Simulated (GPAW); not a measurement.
# GaS (R-3m): G0W0 with GPAW, start to end

Wanted: ground state, empty states, screening and self-energy for GaS (R-3m).

Method: LDA and many-body steps on it, plane waves, in GPAW 26.7.0.

### Step 1. Set-up

The structure is trigonal, space group R-3m (No. 166). The conventional cell has a = 3.604 Å, b = 3.604 Å, c = 23.968 Å, α = 90.00°, β = 90.00°, γ = 120.00°. Nearest to Ga lie 3 S at 2.34 Å and 1 Ga at 2.44 Å. Nearest to S lie 3 Ga at 2.34 Å. Farther neighbours and most contacts between anions are not listed.

Coordinates:

```cif
data_structure
_symmetry_space_group_name_H-M 'P 1'
_symmetry_Int_Tables_number 1
_cell_length_a 8.2558
_cell_length_b 8.2558
_cell_length_c 8.2558
_cell_angle_alpha 25.213
_cell_angle_beta 25.213
_cell_angle_gamma 25.213
_cell_volume 89.85
loop_
_atom_site_label
_atom_site_type_symbol
_atom_site_fract_x
_atom_site_fract_y
_atom_site_fract_z
_atom_site_occupancy
Ga1 Ga 0.94918 0.94918 0.94918 1
Ga2 Ga 0.05082 0.05082 0.05082 1
S3 S 0.23805 0.23805 0.23805 1
S4 S 0.76195 0.76195 0.76195 1
```

The cell and positions are those that the Materials Project relaxed with its own functionals (PBE, PBE+U or r2SCAN), kept fixed.

### Step 2. Ground state

This step: GPAW 26.7.0; DFT, LDA, plane waves, PAW.

The ground-state density comes first.

Contents of run.py:

```python
import json
import numpy as np
from gpaw.mpi import world
from ase import Atoms
from gpaw import GPAW, PW, FermiDirac

atoms = Atoms(['Ga', 'Ga', 'S', 'S'],
    cell=[[1.8018243468, 1.0402837716, 7.9893054913],
      [-1.8018243468, 1.0402837716, 7.9893054913],
      [0.0000000000, -2.0805675433, 7.9893054913]],
    scaled_positions=[[0.9491758100, 0.9491758100, 0.9491758100],
      [0.0508241900, 0.0508241900, 0.0508241900],
      [0.2380518700, 0.2380518700, 0.2380518700],
      [0.7619481300, 0.7619481300, 0.7619481300]],
    pbc=(True, True, True))
calc = GPAW(mode=PW(450),
    xc='LDA',
    kpts={'size': (8, 8, 8), 'gamma': True},
    occupations=FermiDirac(0.001),
    nbands=-8,
    convergence={'density': 1e-6, 'bands': -3},
    maxiter=100,
    txt='gs.txt')
atoms.calc = calc
res = {'energy': atoms.get_potential_energy()}
kpts = calc.get_ibz_k_points()
res['kpts'] = kpts
res['eigenvalues'] = [calc.get_eigenvalues(kpt=k) for k in range(len(kpts))]
res['n_electrons'] = calc.get_number_of_electrons()
calc.write('gs.gpw')

if world.rank == 0:
    with open('result.json', 'w') as f:
        json.dump(res, f, default=lambda x: x.tolist())
```

The run is started by

```bash
mpirun -n 4 gpaw python run.py
```

Numbers of over 12 decimals in the logs are rounded to 6 here.

The log of the run:

```text
__  _  _
 | _ |_)|_||  |
 |__||  | ||/\| - 26.7.0

Input parameters:
  mode=PW(ecut=450.000000),
  convergence={'density': 1e-06, 'bands': -3},
  kpts=MonkhorstPack(size=(8, 8, 8), gamma=True),
  maxiter=100,
  nbands=-8,
  occupations=Occupations(name='fermi-dirac', width=0.001, fixmagmom=False),
  xc=XC(name='LDA')
  [... matrices ...]
Diagonalizing LCAO Hamiltonian
Converting LCAO to pw mode

       Ga

       S

       S

       Ga

Atoms  # Å, Bohr magnetons
|   | symbol |         x |         y |         z |    initial magnetic moments |
| 0 |     Ga |  0.000000 | -0.000000 | 22.749767 | ( 0.0000,  0.0000,  0.0000) |
| 1 |     Ga | -0.000000 | -0.000000 |  1.218150 | ( 0.0000,  0.0000,  0.0000) |
| 2 |      S |  0.000000 | -0.000000 |  5.705607 | ( 0.0000,  0.0000,  0.0000) |
| 3 |      S |  0.000000 | -0.000000 | 18.262309 | ( 0.0000,  0.0000,  0.0000) |

Unit cell  # Å
| periodic |         x |         y |        z |  lengths |    angles |
|      yes |  1.801824 |  1.040284 | 7.989305 | 8.255772 | 25.212567 |
|      yes | -1.801824 |  1.040284 | 7.989305 | 8.255772 | 25.212567 |
|      yes |  0.000000 | -2.080568 | 7.989305 | 8.255772 | 25.212567 |

Number of symmetries: 12
Symmetry operations  # r_c * U_cc + t_c -> r_c
|    | kind |            matrix            |
|  0 |  E   |  1, 0, 0,  0, 1, 0,  0, 0, 1 |
|  1 |  σ   |  1, 0, 0,  0, 0, 1,  0, 1, 0 |
|  2 |  σ   |  0, 1, 0,  1, 0, 0,  0, 0, 1 |
|  3 |  C3  |  0, 1, 0,  0, 0, 1,  1, 0, 0 |
|  4 |  C3  |  0, 0, 1,  1, 0, 0,  0, 1, 0 |
|  5 |  σ   |  0, 0, 1,  0, 1, 0,  1, 0, 0 |
|  6 |  C2  |  0, 0,-1,  0,-1, 0, -1, 0, 0 |
|  7 |  S6  |  0, 0,-1, -1, 0, 0,  0,-1, 0 |
|  8 |  S6  |  0,-1, 0,  0, 0,-1, -1, 0, 0 |
|  9 |  C2  |  0,-1, 0, -1, 0, 0,  0, 0,-1 |
| 10 |  C2  | -1, 0, 0,  0, 0,-1,  0,-1, 0 |
| 11 |  i   | -1, 0, 0,  0,-1, 0,  0, 0,-1 |

BZ-sampling:
  Number of BZ points: 512
  Number of IBZ points: 65

  Monkhorst-Pack size: [8, 8, 8]
  Monkhorst-Pack shift: [0.0625, 0.0625, 0.0625]

K-points  # in reciprocal-cell coordinates
|     |                                coordinates |     weight |
|   0 | (  0.00000000,   0.00000000,   0.00000000) | 0.00195312 |
|   1 | (  0.12500000,   0.00000000,  -0.12500000) | 0.01171875 |
|   2 | (  0.12500000,   0.00000000,   0.00000000) | 0.01171875 |
|   3 | (  0.12500000,   0.12500000,  -0.12500000) | 0.01171875 |
|   4 | (  0.12500000,   0.12500000,   0.00000000) | 0.01171875 |
|   5 | (  0.12500000,   0.12500000,   0.12500000) | 0.00390625 |
|   6 | (  0.25000000,  -0.12500000,  -0.12500000) | 0.01171875 |
|   7 | (  0.25000000,   0.00000000,  -0.25000000) | 0.01171875 |
|   8 | (  0.25000000,   0.00000000,  -0.12500000) | 0.02343750 |
|   9 | (  0.25000000,   0.00000000,   0.00000000) | 0.01171875 |
| ... |                                            |            |
|  64 | (  0.50000000,   0.50000000,   0.50000000) | 0.00195312 |

Plane wave coefficients: 1960
Cutoff: 450.000000 eV

Spin-components: 1 (collinear spins)
Bands:           17
Projectors:      20
Spin-degeneracy: 2
Datatype:        complex128

  Storage: CPU
  Wave functions: 34_529_040 bytes (8_632_260 per core)
  Projectors: 46_715_760 bytes (11_678_940 per core)
  [... matrices ...]
Parallelization:
  kpt:    4
  domain: 1
  band:   1

Density:
  Valence electrons: 18.0
  Components: 1
  Grid points: [42 42 42]
  Charge: 0.0  # |e|

Potential:
  Grid points: [42 42 42]

species:
  Ga:
    name:    Gallium
    Z:       31.0
    valence: 3
    core:    28
    charge:  0.0  # [|e|]
    compensation charges:
      type: gauss
      rc: 0.37  # [Å]
      lmax: 2
    cutoffs:
      filter: 2.06  # [Å]
      core: 4.17  # [Å]
    projectors
    | kind |    occ | energy [eV] | rcut [Å] |
    |   4s |  2.000 |      -9.167 |    1.164 |
    |   4p |  1.000 |      -2.734 |    1.164 |
    |    s |        |      18.045 |    1.164 |
    |    p |        |      24.478 |    1.164 |
    |    d |        |       0.000 |    1.164 |

    Using partial waves for Ga as LCAO basis

  S:
    name:    Sulfur
    Z:       16.0
    valence: 6
    core:    10
    charge:  0.0  # [|e|]
    compensation charges:
      type: gauss
      rc: 0.24  # [Å]
      lmax: 2
    cutoffs:
      filter: 1.77  # [Å]
      core: 1.66  # [Å]
    projectors
    | kind |    occ | energy [eV] | rcut [Å] |
    |   3s |  2.000 |     -17.278 |    0.974 |
    |   3p |  4.000 |      -7.106 |    0.979 |
    |    s |        |       9.933 |    0.974 |
    |    p |        |      20.105 |    0.979 |
    |    d |        |       0.000 |    0.900 |

    Using partial waves for S as LCAO basis

Reference energy: -127265.280093  # eV

eigensolver:
  PPCG
  Converge bands: -3
  niter=2

density mixing:
  MSR1-Mixer
  Pratt-step length: 0.05
  Maximum mixing coefficient: 0.75
  Old densities: 10
  SVD Regularization: 0.005
  Good broyden scale: 1.0
  Trust region scale: 1.0
  Backstep threshold: 4.0
  History deletion threshold: 6.0
  Fourier metric: weight=20.0, sigma=0.015

occupation numbers:
  Fermi-Dirac:
    width: 0.0010  # eV

poisson solver:
  ecut: 3600.000000  # eV

xc functional:
  name: None

Initialization done in: 2.144 s

convergence criteria:
- Maximum integral of absolute [dens]ity change: 1e-06 electrons / valence electron
- Maximum [total energy] change in last 3 cyles: 0.0005 eV / valence electron
- Maximum integral of absolute [eigenst]ate change: 4e-08 eV^2 / valence electron
maximum number of iterations: 100

SCF iterations
|iter     |     time |      energy | eigst |  dens |
|iter:   1|  |  -19.421868 | +0.70 |       |
|iter:   2|  |  -19.361373 | -0.78 | -0.93 |
|iter:   3|  |  -19.111192 | -1.38 | -0.97 |
|iter:   4|  |  -19.048214 | -1.63 | -1.36 |
|iter:   5|  |  -19.040150 | -2.51 | -1.76 |
|iter:   6|  |  -19.038246 | -3.43 | -2.09 |
|iter:   7|  |  -19.038237c| -4.80 | -2.81 |
|iter:   8|  |  -19.038238c| -6.14 | -3.52 |
|iter:   9|  |  -19.038238c| -7.06 | -4.10 |
|iter:  10|  |  -19.038238c| -7.70c| -5.03 |
|iter:  11|  |  -19.038238c| -8.20c| -5.48 |
|iter:  12|  |  -19.038238c| -8.71c| -6.34c|

Converged in 12 steps
SCF loop duration: 40.622 s (3.385 s/step)
Energy contributions relative to reference atoms: (reference = -127265.280093)
  [... matrices ...]
Energy contributions:
  Kinetic:          39.965208
  Coulomb:         -36.278239
  Zero:              0.133060
  External:          0.000000
  Xc:              -22.858267
  Entropy:          -0.000000
  Spinorbit:         0.000000
  ----------------------------
  Free energy:     -19.038238
  Extrapolated:    -19.038238

dipole moment: (0.000000, 0.000000, -0.000351)  # |e|*Ang

Fermi level: 4.271
Eigenvalues  # (at kpt = [0.000, 0.000, 0.000])
| band index |      eig [eV] | occ [0-2] |
|          0 |       -10.346 |     2.000 |
|          1 |       -10.029 |     2.000 |
|          2 |        -3.051 |     2.000 |
|          3 |         0.255 |     2.000 |
|          4 |         2.228 |     2.000 |
|          5 |         2.228 |     2.000 |
|          6 |         2.240 |     2.000 |
|          7 |         2.240 |     2.000 |
|          8 |         2.521 |     2.000 |
|          9 |         5.747 |     0.000 |
|         10 |         6.622 |     0.000 |
|         11 |         8.311 |     0.000 |
|         12 |         8.311 |     0.000 |
|         13 |         9.545 |     0.000 |
|         14 |         9.545 |     0.000 |
|         15 |        10.457 |     0.000 |
|         16 |        11.208 |     0.000 |

Gap: 1.462 eV
Transition (v -> c):
  (s=0, k=64, n=8, [0.50, 0.50, 0.50]) -> (s=0, k=64, n=9, [0.50, 0.50, 0.50])
No difference between direct/indirect transitions
# Writing to gs.gpw (mode='')
  [... matrices ...]
```

It took 44 s on 4 MPI ranks of Arm Neoverse V1, shared host; peak memory 1.1 GiB.

This step gave:

| Quantity | Value |
| --- | --- |
| total energy | -19.04 eV |
| gap | 1.462 eV |
| k of the valence top | 0.5, 0.5, 0.5 |
| k of the conduction bottom | 0.5, 0.5, 0.5 |
| least direct gap | 1.462 eV |

The gap is direct, at (0.500, 0.500, 0.500).

### Step 3. Empty states on the mesh, 4×4×4 mesh, 312 bands

The sums over transitions need many empty states on a uniform mesh; this step solves for them.

Contents of run.py:

```python
import json
import numpy as np
from gpaw.mpi import world
from gpaw import GPAW

calc = GPAW('gs.gpw').fixed_density(kpts={'size': (4, 4, 4), 'gamma': True},
    parallel={'domain': 1, 'band': 1},
    txt='nscf.txt')
calc.diagonalize_full_hamiltonian(nbands=312)
calc.write('full.gpw', mode='all')
res = {}
kpts = calc.get_ibz_k_points()
res['kpts'] = kpts
res['eigenvalues'] = [calc.get_eigenvalues(kpt=k) for k in range(len(kpts))]
res['n_electrons'] = calc.get_number_of_electrons()

if world.rank == 0:
    with open('result.json', 'w') as f:
        json.dump(res, f, default=lambda x: x.tolist())
```

The run is started by

```bash
mpirun -n 4 gpaw python run.py
```

The log of the run:

```text
Diagonalizing LCAO Hamiltonian
Converting LCAO to pw mode
convergence criteria:
- Maximum integral of absolute [eigenst]ate change: 4e-08 eV^2 / valence electron
maximum number of iterations: 100

SCF iterations
|iter     |     time |      energy | eigst |  dens |
|iter:   1|  |             | +0.68 |       |
|iter:   2|  |             | -0.89 |       |
|iter:   3|  |             | -1.92 |       |
[...]
|iter:  10|  |             | -6.64 |       |
|iter:  11|  |             | -7.25 |       |
|iter:  12|  |             | -7.83c|       |
SCF steps: 12
  __  _  _
 | _ |_)|_||  |
 |__||  | ||/\| - 26.7.0

Input parameters:
  mode=PW(ecut=450.000000),
  convergence={'density': 1e-06, 'bands': -3},
  gpts=array([42, 42, 42]),
  kpts=MonkhorstPack(size=(4, 4, 4), gamma=True),
  maxiter=100,
  nbands=17,
  occupations=Occupations(name='fermi-dirac', width=0.001, fixmagmom=False),
  parallel={'domain': 1, 'band': 1},
  xc=XC(name='LDA')
Matrix size: 1953x1953
# Writing to full.gpw (mode='all')
  [... matrices ...]

timing:  # [seconds]
  Total: 43.988  # ━━━━━━━━━━━━━━━━━━━━━━━━━━━━━━━━━━━━━━━━━━━━━━━━━━━━━━━━━━
```

Run time: 55 s. Hardware: 4 MPI ranks; peak memory 2.2 GiB; 3.7 min of CPU time.

Numbers from this step:

```
gap                                                           : 1.462 eV
k of the valence top                                          : 0.5, 0.5, 0.5
k of the conduction bottom                                    : 0.5, 0.5, 0.5
least direct gap                                              : 1.462 eV
k points computed                                             : 13
lowest point of the top converged band, above the valence top : 120.7297 eV
```

On this mesh the gap is 1.462 eV.

### Step 4. Screening and self-energy, 4×4×4 mesh, 140 bands, screening to 78 eV

G0W0 replaces the xc potential by the self-energy, built once from these orbitals. Only a window of levels is corrected, while the sums run over the empty bands that the input names.

This step: G0W0 on LDA, plane waves, PAW.

Contents of run.py:

```python
import json
import numpy as np
from gpaw.mpi import world
from gpaw.response.g0w0 import G0W0

gw = G0W0('full.gpw',
    filename='gw',
    kpts=[0, 12],
    bands=(7, 11),
    ecut=78,
    nbands=140,
    integrate_gamma='WS',
    ppa=True)
gw.calculate()
res = {mode: {k: v for k, v in r.items() if k != 'sigma_eskwn'}
       for mode, r in gw.all_results.items()}

if world.rank == 0:
    with open('result.json', 'w') as f:
        json.dump(res, f, default=lambda x: x.tolist())
```

The run is started by

```bash
mpirun -n 4 gpaw python run.py
```

The log of the run:

```text
Using integrator: PointIntegrator
FrequencyGridDescriptor(from 0.000+0.000j to 0.000+27.211j eV, 2 points)
Nonperiodic BCs:  [False False False]
Using integrator: PointIntegrator
FrequencyGridDescriptor(from 0.000+0.000j to 0.000+27.211j eV, 2 points)
Nonperiodic BCs:  [False False False]
  ___  _ _ _
 |   || | | |
 | | || | | |
 |__ ||_____|
 |___|

BZ k-points: Symmetries present (total): 12

  [... matrices ...]
64 k-points: 4 x 4 x 4 Monkhorst-Pack grid + [1/8,1/8,1/8]
13 k-points in the irreducible part of the Brillouin zone
       k-points in crystal coordinates                weights
   0:     0.00000000    0.00000000    0.00000000          1/64
   1:     0.25000000    0.00000000   -0.25000000          6/64
   2:     0.25000000    0.00000000    0.00000000          6/64
   3:     0.25000000    0.25000000   -0.25000000          6/64
   4:     0.25000000    0.25000000    0.00000000          6/64
   5:     0.25000000    0.25000000    0.25000000          2/64
   6:     0.50000000    0.00000000    0.00000000          3/64
   7:     0.50000000    0.25000000   -0.25000000          6/64
   8:     0.50000000    0.25000000    0.00000000         12/64
   9:     0.50000000    0.25000000    0.25000000          6/64
          ...
  12:     0.50000000    0.50000000    0.50000000          1/64

Distributing spins, k-points and bands (1 x 2 x 4) over 4 processes
Number of blocks: 1

Quasi particle states:
k-points (IBZ indices): [0, 12]
Band range: (7, 11)
  [... matrices ...]
Computational parameters:
Plane wave cut-off: 78 eV
Number of bands: 140
Coulomb cutoff: None
Broadening: 0.1 eV

fxc modes: GW
Kernel: RPA
Using Godby-Needs plasmon-pole approximation:
  Fitting energy: i*E0, E0 = 1.000 Hartree
Summing all q:

Calculating screened Coulomb potential
No Coulomb truncation
FrequencyGridDescriptor(from 0.000+0.000j to 0.000+27.211j eV, 2 points)
Removing empty qpoint cache files...

Calculating chi0 body with:
    Ground state adapter containing:
    Number of spins: 1
    Number of kpoints: 64
    Number of irreducible kpoints: 13
    Number of completely occupied states: 9
    Number of partially occupied states: 9
    Occupied states memory: 10.174438 M / cpu

    Linear response parametrization:
    q_c: [0.0, 0.0, 0.0]
    Number of frequency points: 2
    Planewave cutoff: 78.0
    Number of bands: 140
    Number of planewaves: 143
    Broadening (eta): 1e-06
    comm.size: 4
    kncomm.size: 4
    blockcomm.size: 1

    Memory estimate of potentially large arrays:
        chi0_wGG: 0.624054 M / cpu
Integrating chi0 body.

Symmetries of q_c:
    Direct symmetries (Uq -> q): 12
    Indirect symmetries (TUq -> q): 0
In total 12 allowed symmetries.

  [... matrices ...]
13 groups of equivalent kpoints. 79.6875% reduction.

Integral kind: response function
Integrating chi0 head and wings.

Symmetries of q_c:
    Direct symmetries (Uq -> q): 12
    Indirect symmetries (TUq -> q): 0
In total 12 allowed symmetries.

  [... matrices ...]
13 groups of equivalent kpoints. 79.6875% reduction.

Integral kind: response function wings

Calculating chi0 body with:
    Ground state adapter containing:
    Number of spins: 1
    Number of kpoints: 64
    Number of irreducible kpoints: 13
    Number of completely occupied states: 9
    Number of partially occupied states: 9
    Occupied states memory: 10.174438 M / cpu

    Linear response parametrization:
[... the further q-points ...]

Results:
f:      Occupation numbers
eps:     KS-eigenvalues [eV]
vxc:     KS vxc [eV]
exx:     Exact exchange [eV]
sigma:   Self-energies [eV]
dsigma:  Self-energy derivatives
Z:       Renormalization factors
qp:      QP-energies [eV]

k-point 0 (0): (0.000, 0.000, 0.000)                GW
band       f     eps     vxc     exx   sigma  dsigma       Z      qp
                                                                   GW
   7   1.000   2.240 -16.191 -18.693   2.044  -0.288   0.776   1.885
   8   1.000   2.521 -13.489 -15.607   1.591  -0.278   0.782   2.109
   9   0.000   5.747 -15.243 -10.347  -3.405  -0.257   0.795   6.933
  10   0.000   6.622 -13.994  -8.893  -3.663  -0.243   0.804   7.779

k-point 1 (12): (0.500, 0.500, 0.500)                GW
band       f     eps     vxc     exx   sigma  dsigma       Z      qp
                                                                   GW
   7   1.000   2.297 -16.269 -18.743   2.027  -0.288   0.776   1.950
   8   1.000   3.738 -15.431 -17.160   1.361  -0.280   0.781   3.451
   9   0.000   5.200 -14.894 -10.201  -3.234  -0.248   0.801   6.369
  10   0.000   6.498 -13.784  -8.683  -3.675  -0.243   0.805   7.645
```

Run time: 4.2 min. Hardware: 4 MPI ranks; peak memory 2.3 GiB; 17 min of CPU time.

This step gave:

```
G0W0 gap on the points computed              : 2.919 eV
least direct G0W0 gap on the computed points : 2.919 eV
Z at the valence top                         : 0.7812
Z at the conduction bottom                   : 0.8013
starting gap on the mesh                     : 1.462 eV
k of the valence top                         : 0.5, 0.5, 0.5
k of the conduction bottom                   : 0.5, 0.5, 0.5
```

The gap on the mesh goes from 1.46 eV to 2.92 eV, a correction of +1.46 eV.

Limits: finite bands, cutoff and mesh; no spin-orbit coupling. v1 is the top filled band, c1 the lowest empty one. The levels before and after the correction (eV, zero at the valence-band top of each column):

```tsv
	conduction bottom	valence top
Kohn-Sham	1.46	0.00
G0W0	2.92	0.00
```

```tsv
	level	energy (eV)
Kohn-Sham	(0.5 0.5 0.5) v2	-1.440
Kohn-Sham	(0.5 0.5 0.5) v1	0.000
Kohn-Sham	(0.5 0.5 0.5) c1	1.462
Kohn-Sham	(0.5 0.5 0.5) c2	2.760
G0W0	(0.5 0.5 0.5) v2	-1.500
G0W0	(0.5 0.5 0.5) v1	0.000
G0W0	(0.5 0.5 0.5) c1	2.919
G0W0	(0.5 0.5 0.5) c2	4.195
```

### Step 5. Where the time went

Times are wall times on 4 MPI ranks of Arm Neoverse V1, shared host, good to a factor of about two.

```tsv
step	time	share	memory (GiB)
ground state	44 s	13 %	1.1
empty states on the mesh	55 s	16 %	2.2
screening and self-energy	4.2 min	72 %	2.3
```

### Step 6. Results

| Property | Result |
| --- | --- |
| LDA gap | 1.46 eV, direct |
| G0W0 gap on the mesh | 2.92 eV |
| GW settings | 4×4×4 mesh, 140 bands, screening to 78 eV, Godby-Needs plasmon pole |
| known limits | not at the basis limit; no spin-orbit coupling |

What this shows: G0W0 moves the gap on the mesh from 1.46 eV to 2.92 eV (+1.46 eV), with Z of 0.78 and 0.80 at the edges. Only 2 of the mesh's irreducible points were corrected, so a valley elsewhere could overtake. The dearest step here is «screening and self-energy». Bands and cutoff are finite, so the gap is not at the basis limit. The miss can reach some tenths of an eV and take either sign; the mesh is an error of its own. These stock PAW sets were not made for GW; the filled d or f shell of Ga lies in the frozen core, which bears on start and correction. In the G0W0 run levels were corrected at 2 k points alone, so a gap called «on the mesh» is the least over those, and an edge elsewhere would be missed. The many-body steps are scalar-relativistic: spin-orbit coupling is not in them.

[Paths, hosts, dates, memory and timing lines, banners, echoed tables and standing remarks are left out of the program output.]

[Logs are printed without paths, hosts, clocks, repeated set-up lines and the standing remarks that a program may print on its own settings, such as how far it seeks lower states.]

[Runs of the session that timed out or met a known fault of the program may be left out.]

[Hosts, paths, dates, database ids (printed as entryN), source tags and the programs' standing remarks are cut or masked in the printed files.]
